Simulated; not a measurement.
# Optical spectrum of PtI2 (model structure), level by level

How far do the settings move the optical read-outs of PtI2 (model structure)? The structure is a model built here, which may or may not match a known phase.

Calculated with an electronic-structure code; DFT, PBE, plane-wave PAW, default files, scalar-relativistic, independent-particle optical response without local fields.

This is a report of a sequence of runs, with most program output left out.

## 1. The structure

The cell holds 3 atoms: 1 Pt and 2 I. Its edges and angles: a = 3.997 Å, b = 3.997 Å, c = 30.520 Å, α = 90.0°, β = 90.0°, γ = 60.0°. All Ni replaced by Pt in a single layer of NiI2. Vacuum lies along c. The height across the vacuum is the one that the program set for its solve, not the one typed.

Structure file:

```cif
data_structure
_symmetry_space_group_name_H-M 'P 1'
_symmetry_Int_Tables_number 1
_cell_length_a 3.9966
_cell_length_b 3.9966
_cell_length_c 30.5205
_cell_angle_alpha 90.000
_cell_angle_beta 90.000
_cell_angle_gamma 60.000
_cell_volume 422.18
loop_
_atom_site_label
_atom_site_type_symbol
_atom_site_fract_x
_atom_site_fract_y
_atom_site_fract_z
_atom_site_occupancy
Pt1 Pt 0.00000 0.00000 0.31573 1
I2 I 0.33333 0.33333 0.37078 1
I3 I 0.66667 0.66667 0.26068 1
```

## 2. Relaxation

Spectra hang on bond lengths, so the cell is first brought to its minimum.

This step: DFT, PBE, plane-wave PAW, default files, scalar-relativistic, relaxation.

input.yaml

```yaml
crystal:
  lattice:
    - [3.99656119, 0.0, 0.0]
    - [1.9982806, 3.46112352, 0.0]
    - [0.0, 0.0, 19.27233333]
  atoms:
    - { symbol: Pt, position: [0.0, 0.0, 0.5] }
    - { symbol: I, position: [0.33333333, 0.33333333, 0.587178] }
    - { symbol: I, position: [0.66666667, 0.66666667, 0.412822] }
  periodic: [true, true, false]
kpoints:
  mp_grid: { grid: [8, 8, 1] }
scf:
  occupations: { method: fermi_dirac, width: 0.05 }
hamiltonian:
  xc: pbe
  pseudopotentials: { kind: paw }
output:
  forces: true
  stress: true
relax:
  f_tol: 0.02
  max_steps: 50
  cell: {}
```

Command:

```
$ dft run input.yaml --threads 4 --pin off --max-ram 8192MiB --backend cpu --events-out ev --progress --plain --runs-dir out
```

Run time: 12 s. Hardware: 4 threads of Intel Xeon Platinum 8488C (Sapphire Rapids), shared host; peak memory 0.88 GiB; 39 s of CPU time.

With the open boundary the program solves in a cell lengthened to 30.5 Å along the normal; volumes below are of that cell.

Relaxation path:

```tsv
step	energy less that of the first step (eV)	largest force component (eV/Å)	volume (Å³)
1	0.0000	0.6316	422.18
2	-0.0214	0.6366	427.95
3	-0.0729	0.0513	430.41
4	-0.0745	0.0074	433.04
5	-0.0750	0.0075	436.13
6*	-0.0755	0.0073	436.13
```

Relaxation steps marked * repeat the geometry before them on a plane-wave basis chosen anew for their cell, so energy and pressure can jump there.

Forces are held to the 12 operations that the run works with; a distortion that breaks them can't arise in this run.

```tsv
cell as run	before	after	change
a (Å)	3.997	4.062	+1.6 %
b (Å)	3.997	4.062	+1.6 %
```

The atoms that moved most (Å, along periodic axes as changes of fractional coordinates times the final cell, across vacuum about the mean position):

```tsv
atom	dx	dy	dz	length
I3	0.000	0.000	0.135	0.135
I2	0.000	0.000	-0.135	0.135
```

Final coordinates:

```
Pt I
1.0
     4.06205    0.00000    0.00000
     2.03102    3.51784    0.00000
     0.00000    0.00000   30.52049
Pt I
1 2
Direct
  0.00000 0.00000 0.31573
  0.33333 0.33333 0.36634
  0.66667 0.66667 0.26511
```

The relaxation ends with a largest force component of 0.0073 eV/Å.

## 3. Spectrum

With the density converged, the vertical transitions are summed over the zone.

This step: DFT, PBE, plane-wave PAW, default files, scalar-relativistic, independent-particle optical response without local fields.

input.yaml

```yaml
crystal:
  lattice:
    - [4.0620472057, -2.9e-09, 0.0]
    - [2.0310236054, 3.5178360701, 0.0]
    - [0.0, 0.0, 18.09]
  atoms:
    - { symbol: Pt, position: [0.0, 0.0, 0.5] }
    - { symbol: I, position: [0.3333333333, 0.3333333333, 0.5853942392] }
    - { symbol: I, position: [0.6666666667, 0.6666666667, 0.4146057608] }
kpoints:
  mp_grid: { grid: [10, 10, 1] }
scf:
  occupations: { method: fermi_dirac, width: 0.05 }
hamiltonian:
  xc: pbe
  pseudopotentials: { kind: paw }
output:
  optics:
    e_range: [0, 12]
    de: 0.05
    sigma: 0.1
    drude_damping: 0.1
    nscf_kmesh: { grid: [18, 18, 1] }
    bands: { spectra_wanted_up_to: 12 }
```

The job ended after 38 s (4 threads; peak memory 1.8 GiB; 2.4 min of CPU time).

This step gave:

| Item | Value |
| --- | --- |
| strongest absorbance peak | 4.854 eV |
| peak absorbance | 18.85 % |
| bands summed | 71 |
| spectra valid up to | 17.22 eV |
| program's estimate of the k-sum error in Im epsilon | 0.1 % |
| electrons in the f-sum | 25.30 |

The absorbance of the free sheet, E ∥ x or y has structure finer than the step of the table below, so its rows give means over 0.25 eV, whole bins alone (the curve runs from 0.3 to 12 eV). Peaks (eV: height): 2.600: 7.22, 3.500: 7.64, 4.850: 18.9, 7.000: 11.3, 9.050: 14.3, 10.200: 14.7, 10.850: 14.3.

Absorbance of the free sheet, E ∥ x or y against photon energy; means over each step:

photon energy (eV), absorbance of the free sheet, E ∥ x or y (%) and a bar:
```
     0.50        8.7 ##############
     0.75        1.2 #
     1.00        0.5 
     1.25        0.3 
     1.50        0.4 
     1.75        2.3 ###
     2.00        6.2 ##########
     2.25        5.3 ########
     2.50        6.5 ##########
     2.75        5.1 ########
     3.00        3.6 #####
     3.25        4.3 ######
     3.50        6.5 ##########
     3.75        1.6 ##
     4.00        0.7 #
     4.25        5.1 ########
     4.50       16.2 ##########################
     4.75       18.6 ##############################
     5.00       16.2 ##########################
     5.25       10.8 #################
     5.50        7.1 ###########
     5.75        6.2 ##########
     6.00        6.0 #########
     6.25        7.0 ###########
     6.50        9.6 ###############
     6.75        9.4 ###############
     7.00       10.8 #################
     7.25        9.8 ###############
     7.50        7.3 ###########
     7.75        7.5 ############
     8.00        8.1 #############
     8.25        7.2 ###########
     8.50        7.8 ############
     8.75        9.4 ###############
     9.00       13.1 #####################
     9.25       11.8 ###################
     9.50       10.7 #################
     9.75       11.9 ###################
    10.00       13.8 ######################
    10.25       13.0 #####################
    10.50        9.7 ###############
    10.75       12.7 ####################
    11.00       10.7 #################
    11.25        8.5 #############
    11.50        8.8 ##############
    11.75        8.2 #############
```

## 4. Functional r2SCAN

Against step 3, at the same geometry, the functional and the cutoff change.

One rung up from the GGA: a meta-GGA.

This step: DFT, r2SCAN, plane-wave PAW, default files, scalar-relativistic, independent-particle optical response without local fields.

input.yaml: that of step 3 with these lines changed.

```diff
@@ -14,3 +14,3 @@
 hamiltonian:
-  xc: pbe
+  xc: r2scan
   pseudopotentials: { kind: paw }
```

Total energies of two functionals don't compare. The cutoff isn't typed and follows the default for these files.

The job ended after 81 s (4 threads; peak memory 2.2 GiB).

This step gave:

- strongest absorbance peak: 5.438 eV
- peak absorbance: 21.78 %
- bands summed: 70
- spectra valid up to: 17.71 eV
- program's estimate of the k-sum error in Im epsilon: 0.11 %
- electrons in the f-sum: 25.97

The absorbance of the free sheet has structure finer than the step of the table below, so its rows give means over 0.5 eV, whole bins alone (the curve runs from 0.3 to 12 eV). Peaks (eV: height): base run 2.60: 7.22, 3.50: 7.64, 4.85: 18.9, 7.00: 11.3, 9.05: 14.3, 10.20: 14.7, 10.85: 14.3; functional r2SCAN 2.75: 7.32, 3.70: 8.02, 5.45: 21.7, 7.45: 11.5, 9.70: 14.9, 10.85: 15.3, 11.50: 15.3.

The runs together. Absorbance of the free sheet against photon energy; means over each step:

```tsv
photon energy (eV)	base run (%)	functional r2SCAN (%)
1.0	0.538	0.530
1.5	0.567	0.262
2.0	5.27	3.89
2.5	6.05	5.73
3.0	3.80	4.90
3.5	5.08	5.27
4.0	1.13	1.83
4.5	14.7	2.78
5.0	15.7	15.6
5.5	7.57	15.9
6.0	6.16	6.83
6.5	8.93	5.82
7.0	10.4	8.92
7.5	7.84	10.4
8.0	7.77	7.77
8.5	7.88	7.77
9.0	12.2	7.78
9.5	10.9	11.0
10.0	13.6	12.1
10.5	10.7	12.5
11.0	11.0	12.2
11.5	8.42	12.3
```

The strongest peak goes from 4.85 to 5.44 eV, at 2.1 times the base run's time.

## 5. Another setting tried

In this try the input is made faulty on purpose, to show what that does.

This step: DFT, PBE, plane-wave PAW, default files, scalar-relativistic, independent-particle optical response without local fields.

input.yaml: that of step 4 with these lines changed.

```diff
@@ -13,4 +13,5 @@
   occupations: { method: fermi_dirac, width: 0.05 }
+  max_iter: 60
 hamiltonian:
-  xc: r2scan
+  xc: pbe
   pseudopotentials: { kind: paw }
@@ -24 +25,2 @@
     bands: { spectra_wanted_up_to: 12 }
+    scheme: lorentzian
```

Wall time 0.02 s (4 threads); peak memory 0.03 GiB.

The run ended with an error.

The program's message: “Error: YAML parse error: error: line 26 column 5: unknown variant `lorentzian`, expected one of fermi_dirac, gaussian, methfessel_paxton”

The change that led to it: output.optics.scheme = "lorentzian".

The base run's input doesn't have this fault.

## 6. Coarser mesh, 6×6×1

A change of the response mesh tests the sum over the zone.

input.yaml: that of step 5 with these lines changed.

```diff
@@ -13,3 +13,2 @@
   occupations: { method: fermi_dirac, width: 0.05 }
-  max_iter: 60
 hamiltonian:
@@ -23,4 +22,3 @@
     drude_damping: 0.1
-    nscf_kmesh: { grid: [18, 18, 1] }
+    nscf_kmesh: { grid: [6, 6, 1] }
     bands: { spectra_wanted_up_to: 12 }
-    scheme: lorentzian
```

Run time: 20 s. Hardware: 4 threads; peak memory 1.3 GiB; 74 s of CPU time.

This step gave:

| Quantity | Value |
| --- | --- |
| strongest absorbance peak | 4.854 eV |
| peak absorbance | 18.85 % |
| bands summed | 71 |
| spectra valid up to | 17.23 eV |
| program's estimate of the k-sum error in Im epsilon | 0.27 % |
| electrons in the f-sum | 25.33 |

The absorbance of the free sheet has structure finer than the step of the table below, so its rows give means over 0.25 eV, whole bins alone (the curve runs from 0.3 to 12 eV). Peaks (eV: height): base run 2.600: 7.22, 3.500: 7.64, 4.850: 18.9, 7.000: 11.3, 9.050: 14.3, 10.200: 14.7, 10.850: 14.3; coarser mesh, 6×6×1 2.600: 7.22, 3.500: 7.64, 4.850: 18.9, 7.000: 11.3, 9.050: 14.3, 10.200: 14.6, 10.850: 14.3.

The runs together. Table of absorbance of the free sheet by photon energy; means over each step:

```tsv
photon energy (eV)	base run (%)	coarser mesh, 6×6×1 (%)
0.50	8.69	8.67
0.75	1.15	1.15
1.00	0.510	0.510
1.25	0.329	0.329
1.50	0.357	0.360
1.75	2.29	2.30
2.00	6.22	6.22
2.25	5.26	5.26
2.50	6.53	6.53
2.75	5.14	5.14
3.00	3.60	3.60
3.25	4.28	4.28
3.50	6.52	6.52
3.75	1.59	1.59
4.00	0.729	0.731
4.25	5.13	5.14
4.50	16.2	16.2
4.75	18.6	18.6
5.00	16.2	16.2
5.25	10.8	10.8
5.50	7.07	7.06
5.75	6.19	6.20
6.00	6.01	6.01
6.25	6.98	6.98
6.50	9.59	9.59
6.75	9.37	9.37
7.00	10.8	10.8
7.25	9.77	9.78
7.50	7.33	7.33
7.75	7.47	7.48
8.00	8.09	8.10
8.25	7.24	7.24
8.50	7.79	7.79
8.75	9.38	9.38
9.00	13.1	13.1
9.25	11.8	11.8
9.50	10.7	10.7
9.75	11.9	11.9
10.00	13.8	13.8
10.25	13.0	13.0
10.50	9.74	9.74
10.75	12.7	12.7
11.00	10.7	10.7
11.25	8.50	8.50
11.50	8.77	8.78
11.75	8.25	8.26
```

The strongest peak stays at 4.85 eV, in 53 % of the base run's time.

## 7. Functional PBEsol

Another local or semilocal functional on the same cell shows how much of the result is the choice of functional.

This step: DFT, PBEsol, plane-wave PAW, default files, scalar-relativistic, independent-particle optical response without local fields.

input.yaml: that of step 6 with these lines changed.

```diff
@@ -14,3 +14,3 @@
 hamiltonian:
-  xc: pbe
+  xc: pbesol
   pseudopotentials: { kind: paw }
@@ -22,3 +22,3 @@
     drude_damping: 0.1
-    nscf_kmesh: { grid: [6, 6, 1] }
+    nscf_kmesh: { grid: [18, 18, 1] }
     bands: { spectra_wanted_up_to: 12 }
```

Run time: 38 s. Hardware: 4 threads; peak memory 1.7 GiB.

Read-outs, printed or worked out from the files:

* strongest absorbance peak: 4.838 eV
* peak absorbance: 19.35 %
* bands summed: 70
* spectra valid up to: 16.99 eV
* program's estimate of the k-sum error in Im epsilon: 0.1 %
* electrons in the f-sum: 25.12

The absorbance of the free sheet has structure finer than the step of the table below, so its rows give means over 0.25 eV, whole bins alone (the curve runs from 0.3 to 12 eV). Peaks (eV: height): base run 2.600: 7.22, 3.500: 7.64, 4.850: 18.9, 7.000: 11.3, 9.050: 14.3, 10.200: 14.7, 10.850: 14.3; functional PBEsol 2.550: 7.17, 3.500: 7.51, 4.850: 19.3, 7.000: 11.2, 9.050: 13.8, 10.150: 14.2, 10.800: 14.6.

The runs together. The absorbance of the free sheet by photon energy; means over each step:

```tsv
photon energy (eV)	base run (%)	functional PBEsol (%)
0.50	8.69	9.14
0.75	1.15	1.23
1.00	0.510	0.521
1.25	0.329	0.336
1.50	0.357	0.388
1.75	2.29	2.46
2.00	6.22	6.24
2.25	5.26	5.28
2.50	6.53	6.58
2.75	5.14	5.04
3.00	3.60	3.58
3.25	4.28	4.21
3.50	6.52	6.45
3.75	1.59	1.64
4.00	0.729	0.791
4.25	5.13	6.62
4.50	16.2	17.1
4.75	18.6	19.1
5.00	16.2	15.0
5.25	10.8	10.9
5.50	7.07	7.13
5.75	6.19	5.96
6.00	6.01	5.57
6.25	6.98	7.24
6.50	9.59	9.78
6.75	9.37	9.22
7.00	10.8	10.7
7.25	9.77	9.52
7.50	7.33	7.32
7.75	7.47	7.59
8.00	8.09	8.33
8.25	7.24	7.68
8.50	7.79	8.31
8.75	9.38	9.96
9.00	13.1	13.2
9.25	11.8	11.6
9.50	10.7	10.9
9.75	11.9	11.9
10.00	13.8	13.8
10.25	13.0	12.5
10.50	9.74	9.46
10.75	12.7	13.0
11.00	10.7	10.1
11.25	8.50	8.08
11.50	8.77	8.56
11.75	8.25	7.95
```

The strongest peak goes from 4.85 to 4.84 eV, at about the same cost.

## 8. Runs side by side

Missteps, static runs and runs along another axis are left out of this table.

Times are for 4 threads of Intel Xeon Platinum 8488C (Sapphire Rapids), shared host. Results by setting:

```tsv
no.	run	strongest absorbance peak (eV)	time	memory (GiB)
1	spectrum	4.854	38 s	1.8
2	functional r2SCAN	5.438	81 s	2.2
3	coarser mesh, 6×6×1	4.854	20 s	1.3
4	functional PBEsol	4.838	38 s	1.7
```

## 9. Results

| Item | Value |
| --- | --- |
| strongest absorbance peak | 4.85 eV |
| peak absorbance | 18.9 % |

In the base run the highest peak of the absorbance, the carriers’ rise at the lowest energies apart, is 18.9 % of normally incident light, at 4.85 eV (E ∥ x, up to 12 eV). The carriers' damping of 0.1 eV is typed, not computed; it shapes the response at the lowest energies. The run has no spin polarisation; magnetic order or correlation, untested here, could change the spectrum. Spin-orbit coupling is left out although heavy atoms are present. In the base run the cell is 18.1 Å high, and the in-plane polarisability is (ε − 1) times that height over 4π; a run in another cell uses its own height. The Fermi-Dirac width of 0.05 eV acts as an electron temperature of 580 K in the carriers' term.

[Logs are printed without paths, hosts, clocks, repeated set-up lines and the standing remarks that a program may print on its own settings, such as how far it seeks lower states.]

[Hosts, paths, dates, database ids (printed as entryN), source tags and the programs' standing remarks are cut or masked in the printed files.]
